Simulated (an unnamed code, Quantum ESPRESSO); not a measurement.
# CeS (Fm-3m): phonons and their coupling to the electrons, part 2 of 4

Wanted: the coupling constant λ of CeS (Fm-3m) at ambient pressure.

Quantum ESPRESSO 7.5; DFT PBEsol, scalar-relativistic, plane waves, PseudoDojo norm-conserving, 4f in core pseudopotentials.

So far. Step 2 (A first look): No gap opens on this mesh, so smearing is kept; the start stands at 0.73 GPa. Step 4 (Self-consistent run for the response): The cell stands at -0.017 GPa, close enough for phonons. The relaxed cell has a = 5.794 Å (conventional setting).

## (7) Phonons on a q mesh

Linear response treats each wavevector in the unit cell, with no supercell; the 4×4×4 mesh fixes the range of the force constants to be had. The change of the potential is kept for the electron-phonon matrix elements.

Contents of ph.in:

```
phonons
&INPUTPH
  prefix          = 'x'
  outdir          = './tmp'
  fildyn          = 'x.dyn'
  tr2_ph          = 1.0d-18
  alpha_mix(1)    = 0.4
  nmix_ph         = 8
  ldisp           = .true.
  nq1             = 4
  nq2             = 4
  nq3             = 4
  electron_phonon = 'interpolated'
  fildvscf        = 'dvscf'
  el_ph_sigma     = 0.005
  el_ph_nsigma    = 10
/
```

Started as:

```console
OMP_NUM_THREADS=1 mpirun -n 4 ph.x -nk 4 -in ph.in > ph.out
```

Numbers of over 12 decimals in the logs are rounded to 6 here.

The program printed:

```text
[banners, grids, parts of the stress and lines that vanish by symmetry left out]
[banner, memory and clock lines left out]
Program PHONON v.7.5

[...]
Exchange-correlation= PBESOL
                           (   1   4  10   8   0   0   0)
[...]
(   8 q-points):
[...]
kinetic-energy cut-off    =      40.0000  Ry
     charge density cut-off    =     160.0000  Ry
     convergence threshold     =      1.0E-18
[...]
Exchange-correlation= PBESOL
                           (   1   4  10   8   0   0   0)
[...]
q = (   0.0000000   0.0000000   0.0000000 )
     49 Sym.Ops. (with q -> -q+G )
     G cutoff =  242.9687  (  11191 G-vectors)     FFT grid: ( 32, 32, 32)
     number of k points=    72  Marzari-Vanderbilt smearing, width (Ry)=  0.0200
[...]
Mode symmetry, O_h (m-3m)  point group:
[...]
Representation #   1 modes #   1   2   3
[...]
End of self-consistent calculation
     Convergence has been achieved
     Representation #   2 modes #   4   5   6
[...]
End of self-consistent calculation
     Convergence has been achieved
[...]
q = (    0.000000000   0.000000000   0.000000000 )
[...]
freq (    1) =      -0.210397 [THz] =      -7.018083 [cm-1]
     freq (    2) =      -0.210397 [THz] =      -7.018083 [cm-1]
     freq (    3) =      -0.210397 [THz] =      -7.018083 [cm-1]
     freq (    4) =       8.035123 [THz] =     268.022845 [cm-1]
     freq (    5) =       8.035123 [THz] =     268.022845 [cm-1]
     freq (    6) =       8.035123 [THz] =     268.022845 [cm-1]
[...]
Mode symmetry, O_h (m-3m)  point group:
     freq (   1-   3) =         -7.0  [cm-1]   --> T_1u G_15  G_4- I
     freq (   4-   6) =        268.0  [cm-1]   --> T_1u G_15  G_4- I
[...]
lambda(    1)=  0.0000   gamma=    0.01 GHz
     lambda(    2)=  0.0000   gamma=    0.01 GHz
     lambda(    3)=  0.0000   gamma=    0.01 GHz
     lambda(    4)=  0.0118   gamma=    4.45 GHz
     lambda(    5)=  0.0126   gamma=    4.76 GHz
     lambda(    6)=  0.0118   gamma=    4.46 GHz
[...]
Mode symmetry, C_3v (3m)   point group:
[...]
Representation #   1 mode #   1
[...]
End of self-consistent calculation
     Convergence has been achieved
     Representation #   2 mode #   2
[...]
End of self-consistent calculation
     Convergence has been achieved
     Representation #   3 modes #   3   4
[...]
Convergence has been achieved
     Representation #   4 modes #   5   6
[...]
Convergence has been achieved
[...]
q = (   -0.176776695   0.176776695  -0.176776695 )
[...]
freq (    1) =       2.330748 [THz] =      77.745372 [cm-1]
     freq (    2) =       2.330748 [THz] =      77.745372 [cm-1]
     freq (    3) =       2.852303 [THz] =      95.142578 [cm-1]
     freq (    4) =       8.028334 [THz] =     267.796389 [cm-1]
     freq (    5) =       8.090134 [THz] =     269.857832 [cm-1]
     freq (    6) =       8.090134 [THz] =     269.857832 [cm-1]
[...]
Mode symmetry, C_3v (3m)   point group:
     freq (   1-   2) =         77.7  [cm-1]   --> E    L_3
     freq (   3-   3) =         95.1  [cm-1]   --> A_1  L_1
     freq (   4-   4) =        267.8  [cm-1]   --> A_1  L_1
     freq (   5-   6) =        269.9  [cm-1]   --> E    L_3
[...]
lambda(    1)=  0.0650   gamma=    2.06 GHz
     lambda(    2)=  0.0653   gamma=    2.07 GHz
     lambda(    3)=  0.0993   gamma=    4.71 GHz
     lambda(    4)=  0.0585   gamma=   21.99 GHz
     lambda(    5)=  0.0163   gamma=    6.21 GHz
     lambda(    6)=  0.0168   gamma=    6.42 GHz
[...]
Mode symmetry, D_3d (-3m)  point group:
[...]
Representation #   1 mode #   1
[...]
Convergence has been achieved
     Representation #   2 modes #   2   3
[...]
Convergence has been achieved
     Representation #   3 mode #   4
[...]
Convergence has been achieved
     Representation #   4 modes #   5   6
[...]
Convergence has been achieved
[...]
q = (    0.353553391  -0.353553391   0.353553391 )
[...]
freq (    1) =       2.805908 [THz] =      93.595002 [cm-1]
     freq (    2) =       3.257533 [THz] =     108.659615 [cm-1]
[...]
Mode symmetry, D_3d (-3m)  point group:
     freq (   1-   1) =         93.6  [cm-1]   --> A_2u L_2'
     freq (   2-   3) =        108.7  [cm-1]   --> E_u  L_3'
     freq (   4-   5) =        261.7  [cm-1]   --> E_g  L_3
     freq (   6-   6) =        272.1  [cm-1]   --> A_1g L_1
[...]
lambda(    1)=  0.6489   gamma=   29.81 GHz
     lambda(    2)=  0.0346   gamma=    2.14 GHz
[...]
Mode symmetry, C_4v (4mm)  point group:
[...]
Convergence has been achieved
[...]
Convergence has been achieved
[...]
Convergence has been achieved
[...]
Convergence has been achieved
[...]
q = (    0.000000000   0.353553391   0.000000000 )
[...]
Mode symmetry, C_4v (4mm)  point group:
     freq (   1-   2) =         53.6  [cm-1]   --> E    G_5 D_5
     freq (   3-   3) =        107.3  [cm-1]   --> A_1  G_1 D_1
     freq (   4-   5) =        260.6  [cm-1]   --> E    G_5 D_5
     freq (   6-   6) =        273.5  [cm-1]   --> A_1  G_1 D_1
[...]
Mode symmetry, C_s (m)     point group:
[...]
q = (    0.530330086  -0.176776695   0.530330086 )
[...]
Mode symmetry, C_s (m)     point group:
     freq (   1-   1) =         85.7  [cm-1]   --> A'
     freq (   2-   2) =         94.8  [cm-1]   --> A''
     freq (   3-   3) =         96.7  [cm-1]   --> A'
     freq (   4-   4) =        263.1  [cm-1]   --> A'
     freq (   5-   5) =        264.2  [cm-1]   --> A''
     freq (   6-   6) =        265.8  [cm-1]   --> A'
[...]
Mode symmetry, C_2v (mm2)  point group:
[...]
q = (    0.353553391   0.000000000   0.353553391 )
[...]
Mode symmetry, C_2v (mm2)  point group:
     freq (   1-   1) =         71.5  [cm-1]   --> B_2  D_4  S_4
     freq (   2-   2) =        103.8  [cm-1]   --> B_1  D_3  S_3
     freq (   3-   3) =        108.9  [cm-1]   --> A_1  D_1  S_1
     freq (   4-   4) =        254.8  [cm-1]   --> B_2  D_4  S_4
     freq (   5-   5) =        267.9  [cm-1]   --> B_1  D_3  S_3
     freq (   6-   6) =        270.9  [cm-1]   --> A_1  D_1  S_1
[...]
Mode symmetry, D_4h(4/mmm) point group:
[...]
Convergence has been achieved
[...]
Convergence has been achieved
[...]
Convergence has been achieved
[...]
Convergence has been achieved
[...]
q = (    0.000000000  -0.707106781   0.000000000 )
[...]
freq (    5) =       7.767827 [THz] =     259.106822 [cm-1]
     freq (    6) =       7.834231 [THz] =     261.321816 [cm-1]
[...]
Mode symmetry, D_4h(4/mmm) point group:
     freq (   1-   2) =         79.2  [cm-1]   --> E_u  X_5' M_5'
     freq (   3-   3) =         88.6  [cm-1]   --> A_2u X_4' M_4'
     freq (   4-   5) =        259.1  [cm-1]   --> E_u  X_5' M_5'
     freq (   6-   6) =        261.3  [cm-1]   --> A_2u X_4' M_4'
[...]
lambda(    5)=  0.0301   gamma=   10.58 GHz
     lambda(    6)=  0.0250   gamma=    8.97 GHz
[...]
Mode symmetry, D_2d (-42m) point group:
[...]
Representation #   1 mode #   1
[...]
Convergence has been achieved
     Representation #   2 mode #   2
[...]
Convergence has been achieved
     Representation #   3 modes #   3   4
[...]
End of self-consistent calculation
     Convergence has been achieved
     Representation #   4 modes #   5   6
[...]
End of self-consistent calculation
     Convergence has been achieved
[...]
q = (   -0.353553391  -0.707106781   0.000000000 )
[...]
freq (    1) =       2.575618 [THz] =      85.913383 [cm-1]
     freq (    2) =       2.575618 [THz] =      85.913383 [cm-1]
     freq (    3) =       2.820776 [THz] =      94.090950 [cm-1]
     freq (    4) =       7.698924 [THz] =     256.808451 [cm-1]
     freq (    5) =       7.698924 [THz] =     256.808451 [cm-1]
     freq (    6) =       8.014282 [THz] =     267.327687 [cm-1]
[...]
Mode symmetry, D_2d (-42m) point group:
     freq (   1-   2) =         85.9  [cm-1]   --> E    X_5  W_3
     freq (   3-   3) =         94.1  [cm-1]   --> B_2  X_3  W_2
     freq (   4-   5) =        256.8  [cm-1]   --> E    X_5  W_3
     freq (   6-   6) =        267.3  [cm-1]   --> A_1  X_1  W_1
[...]
lambda(    1)=  0.0988   gamma=    3.83 GHz
     lambda(    2)=  0.0984   gamma=    3.81 GHz
     lambda(    3)=  0.3225   gamma=   14.97 GHz
     lambda(    4)=  0.0341   gamma=   11.79 GHz
     lambda(    5)=  0.0348   gamma=   12.03 GHz
     lambda(    6)=  0.0531   gamma=   19.89 GHz
[...]
5  -0.707106781  -0.353553391   0.000000000
          6  -0.000000000  -0.353553391  -0.707106781


[key lines of the parts left out:]
the Fermi energy is    12.0737 ev
```

Numbers from this step:

| Quantity | Value |
| --- | --- |
| largest acoustic frequency at the zone centre before the sum rule | -7.02 cm⁻¹ |
| highest optical zone-centre mode (no LO-TO term) | 268.0 cm⁻¹ |
| lowest optical zone-centre mode | 268.0 cm⁻¹ |
| lowest mode on the q mesh (acoustic ones at the zone centre apart) | 53.63 cm⁻¹ |

Frequencies (cm⁻¹) at each irreducible wavevector; negative means imaginary. Frequencies by wavevector:

```csv
q (fractions),star,mode 1,mode 2,mode 3,mode 4,mode 5,mode 6
0 0 0,1,-7.02,-7.02,-7.02,268,268,268
0 0 0.25,8,77.75,77.75,95.14,267.8,269.9,269.9
0 0 -0.5,4,93.6,108.7,108.7,261.7,261.7,272.1
0 0.25 0.25,6,53.63,53.63,107.3,260.6,260.6,273.5
0 0.25 -0.5,24,85.69,94.79,96.75,263.1,264.2,265.8
0 0.25 -0.25,12,71.48,103.8,108.9,254.8,267.9,270.9
0 -0.5 -0.5,3,79.2,79.2,88.62,259.1,259.1,261.3
0.25 -0.5 -0.25,6,85.91,85.91,94.09,256.8,256.8,267.3
```

Couplings of single modes at a Gaussian broadening of 0.02 Ry, as ph.x prints them; it sets λ to zero for modes under 20 cm⁻¹. Mode couplings, the first 40 of 42 rows:

```csv
q (fractions),mode,frequency (cm⁻¹),λ,linewidth γ (GHz)
0 0 0.25,1,77.75,0.065,2.06
0 0 0.25,2,77.75,0.0653,2.07
0 0 0.25,3,95.14,0.0993,4.71
0 0 0.25,4,267.8,0.0585,21.99
0 0 0.25,5,269.9,0.0163,6.21
0 0 0.25,6,269.9,0.0168,6.42
0 0 -0.5,1,93.6,0.6489,29.81
0 0 -0.5,2,108.7,0.0346,2.14
0 0 -0.5,3,108.7,0.0347,2.15
0 0 -0.5,4,261.7,0.0312,11.22
0 0 -0.5,5,261.7,0.031,11.14
0 0 -0.5,6,272.1,0.047,18.24
0 0.25 0.25,1,53.63,0.0682,1.03
0 0.25 0.25,2,53.63,0.0672,1.01
0 0.25 0.25,3,107.3,0.205,12.38
0 0.25 0.25,4,260.6,0.0148,5.26
0 0.25 0.25,5,260.6,0.0149,5.32
0 0.25 0.25,6,273.5,0.0395,15.49
0 0.25 -0.5,1,85.69,0.3626,13.96
0 0.25 -0.5,2,94.79,0.0365,1.72
0 0.25 -0.5,3,96.75,0.1182,5.8
0 0.25 -0.5,4,263.1,0.0324,11.76
0 0.25 -0.5,5,264.2,0.0251,9.2
0 0.25 -0.5,6,265.8,0.0519,19.22
0 0.25 -0.25,1,71.48,0.0861,2.31
0 0.25 -0.25,2,103.8,0.0776,4.39
0 0.25 -0.25,3,108.9,0.3023,18.79
0 0.25 -0.25,4,254.8,0.026,8.85
0 0.25 -0.25,5,267.9,0.0274,10.3
0 0.25 -0.25,6,270.9,0.0611,23.52
0 -0.5 -0.5,1,79.2,0.029,0.95
0 -0.5 -0.5,2,79.2,0.0281,0.92
0 -0.5 -0.5,3,88.62,0.2365,9.74
0 -0.5 -0.5,4,259.1,0.0305,10.75
0 -0.5 -0.5,5,259.1,0.0301,10.58
0 -0.5 -0.5,6,261.3,0.025,8.97
0.25 -0.5 -0.25,1,85.91,0.0988,3.83
0.25 -0.5 -0.25,2,85.91,0.0984,3.81
0.25 -0.5 -0.25,3,94.09,0.3225,14.97
0.25 -0.5 -0.25,4,256.8,0.0341,11.79
```

Optical modes; normalised displacements of the dynamical-matrix file. The modes at Γ (shares of kinetic energy by element, %):

```csv
mode,frequency (cm⁻¹),symmetry,Ce %,S %
1,268.0,T1u,19,81
2,268.0,T1u,19,81
3,268.0,T1u,19,81
```

Displacements in mode 2 (268.0 cm⁻¹), the largest set to 1:
```
Ce1 -0.23  0.16  0.04
S2   1.00 -0.72 -0.18
```

The acoustic modes at Γ come out as far as 7.0 cm⁻¹ from zero, where they should vanish, a small numerical error.

## (8) Fourier transform to real space

The dynamical matrices of the mesh are Fourier-transformed to force constants in real space.

Contents of q2r.in:

```
&INPUT
  fildyn = 'x.dyn'
  zasr   = 'crystal'
  flfrc  = 'x.fc'
  la2F   = .true.
/
```

Started as:

```console
q2r.x < q2r.in > q2r.out
```

The program printed:

```text
[banners, grids, parts of the stress and lines that vanish by symmetry left out]
[banner, memory and clock lines left out]
Program Q2R v.7.5

  reading grid info from file x.dyn0

  reading force constants from file x.dyn1
  Dielectric Tensor not found
  nqs=            1
 q=   0.00000000  0.00000000  0.00000000
  reading force constants from file x.dyn2
  nqs=            8
 q=  -0.17677670  0.17677670 -0.17677670
[...]
reading force constants from file x.dyn7
  nqs=            3
[...]
reading force constants from file x.dyn8
  nqs=            6
[...]
q=  -0.70710678 -0.35355339  0.00000000
 q=  -0.00000000 -0.35355339 -0.70710678

      q-space grid ok, #points =   64

      fft-check success (sum of imaginary terms < 10^-12)

   Preparing gamma for a2F

 Broadening =      0.005
      q-space grid ok, #points =   64

      fft-check success (sum of imaginary terms < 10^-12)

 Broadening =      0.010
[...]
Broadening =      0.045
      q-space grid ok, #points =   64

      fft-check success (sum of imaginary terms < 10^-12)

 Broadening =      0.050
      q-space grid ok, #points =   64

      fft-check success (sum of imaginary terms < 10^-12)
```

## (9) Dispersion

From the force constants any wavevector is cheap; points of the mesh come back as solved, but for the sum rule and, in polar crystals, the LO-TO term at Γ; the rest is interpolation.

Contents of matdyn.in:

```
&INPUT
  asr              = 'crystal'
  flfrc            = 'x.fc'
  flfrq            = 'x.freq'
  flvec            = 'x.modes'
  q_in_band_form   = .true.
  q_in_cryst_coord = .true.
/
8
  0.0000000   0.0000000   0.0000000  12  ! GAMMA
 -0.0000000   0.5000000   0.5000000  12  ! X
 -0.0000000   0.6250000   0.3750000   1  ! U
 -0.3750000   0.3750000  -0.0000000  12  ! K
  0.0000000   0.0000000   0.0000000  12  ! GAMMA
  0.0000000   0.5000000  -0.0000000  12  ! L
 -0.2500000   0.5000000   0.2500000  12  ! W
 -0.0000000   0.5000000   0.5000000   1  ! X
```

Started as:

```console
matdyn.x -in matdyn.in > matdyn.out
```

The program printed:

```text
[banner, memory and clock lines left out]
Program MATDYN v.7.5

 mass for atomic type   1 not given; uses mass from file x.fc
 mass for atomic type   2 not given; uses mass from file x.fc
 Norm of the difference between old and new effective charges:    0.000000

 Norm of the difference between old and new force-constants:   7.74006e-05

     Message from routine matdyn:
     Z* not found in file x.fc, TO-LO splitting at q=0 will be absent!
     Message from routine matdyn:
     Z* not found in file x.fc, TO-LO splitting at q=0 will be absent!

Note: The following floating-point exceptions are signalling: IEEE_UNDERFLOW_FLAG
```

Read from the output:

```
lowest frequency on the path      : 0 cm⁻¹
mean frequency                    : 176.6 cm⁻¹
Debye temperature (second moment) : 367 K
logarithmic mean frequency        : 151.6 cm⁻¹
```

Matdyn.x, sum rule crystal. Phonon branches along the path, in cm⁻¹:

```csv
point,branch 1,branch 2,branch 3,branch 4,branch 5,branch 6
Γ,0,0,0,268,268,268
halfway,54,54,107,261,261,274
X,79,79,89,259,259,261
halfway,84,85,87,260,261,261
U,75,94,98,256,265,266
jump to K,75,94,98,256,265,266
halfway,62,94,108,259,270,271
Γ,0,0,0,268,268,268
halfway,78,78,95,268,270,270
L,94,109,109,262,262,272
halfway,89,92,106,261,263,270
W,86,86,94,257,257,267
halfway,81,88,90,259,260,264
X,79,79,89,259,259,261
```

The phonon branches as a text plot (rows in cm⁻¹):

```
    269 |***********     *************************************
    257 |     ********************               ****************
    246 |
    235 |
    223 |
    212 |
    200 |
    189 |
    177 |
    166 |
    154 |
    143 |
    132 |
    120 |
    109 |     ***           *****               *******
     97 |    *   **      ****  ***          *****************
     86 |          ******        **        * *       ************
     74 |   *    *****   ******   **      * *                   *
     63 |       *              **          *
     51 |  *   *                 * **    **
     40 |    **                   * *   **
     29 | * *                      * ** *
     17 |  *                        ***
      6 |**                          ***
         Γ           X  U|K            Γ         L        W     X
```

Lowest modes at the softest wavevector of the mesh; phase exp(i q.(R + tau)). The modes at q = (0.000, 0.250, 0.250) (shares of kinetic energy by element, %):

```csv
mode,frequency (cm⁻¹),Ce %,S %
1,53.6,82,18
2,53.6,82,18
3,107.3,100,0
4,260.6,18,82
5,260.6,18,82
6,273.4,0,100
```

Displacements in mode 2 (53.6 cm⁻¹), the largest set to 1, in the home cell (x, y, z of the real part, then of the imaginary part):
```
Ce1 0.00 0.00 1.00 0.00 0.00 0.00
S2  0.00 0.00 0.00 0.00 0.00 0.97
```

Displacements in mode 6 (273.4 cm⁻¹), the largest set to 1, in the home cell:
```
Ce1 0.00 0.00 0.00
S2  0.00 1.00 0.00
```

Force constants by pair (phonopy on the run's constants); pairs near half the supercell's span include their periodic images. Pair force constants, by row:

```csv
atom,neighbour,distance (Å),third of the trace (eV/Å²),along the pair's line (eV/Å²)
Ce1,itself,0,6.66,–
Ce1,S,2.897,-1.04,-2.823
Ce1,Ce,4.097,0.0016,-0.0108
Ce1,S,5.018,-0.0583,-0.138
Ce1,Ce,5.794,0.1449,0.4805
Ce1,S,6.478,-0.0228,-0.0729
Ce1,Ce,7.097,-0.0222,-0.0735
S2,itself,0,7.685,–
S2,Ce,2.897,-1.04,-2.823
S2,S,4.097,0.004,-0.0378
S2,Ce,5.018,-0.0583,-0.138
S2,S,5.794,-0.1132,-0.4367
S2,Ce,6.478,-0.0228,-0.0729
S2,S,7.097,-5.00e-4,0.0016
```

Harmonic mean-square displacement, third of the trace. Mean-square displacements:

```csv
T (K),Ce1 U_eq (Å²),S2 U_eq (Å²)
0,0.00134,0.00239
100,0.00267,0.00326
300,0.00727,0.00703
600,0.01439,0.01345
```

Mode patterns, pair constants, displacements and means over the zone were worked out by phonopy from the force constants of q2r.x.

All branches are real along the path.

(Continued in part 3 of 4.)

[Host names and launcher messages were left out of these logs when they were recorded.]

[Logs are printed without paths, hosts, clocks, repeated set-up lines and the standing remarks that a program may print on its own settings, such as how far it seeks lower states.]

[Hosts, paths, dates, database ids (printed as entryN), source tags and the programs' standing remarks are cut or masked in the printed files.]
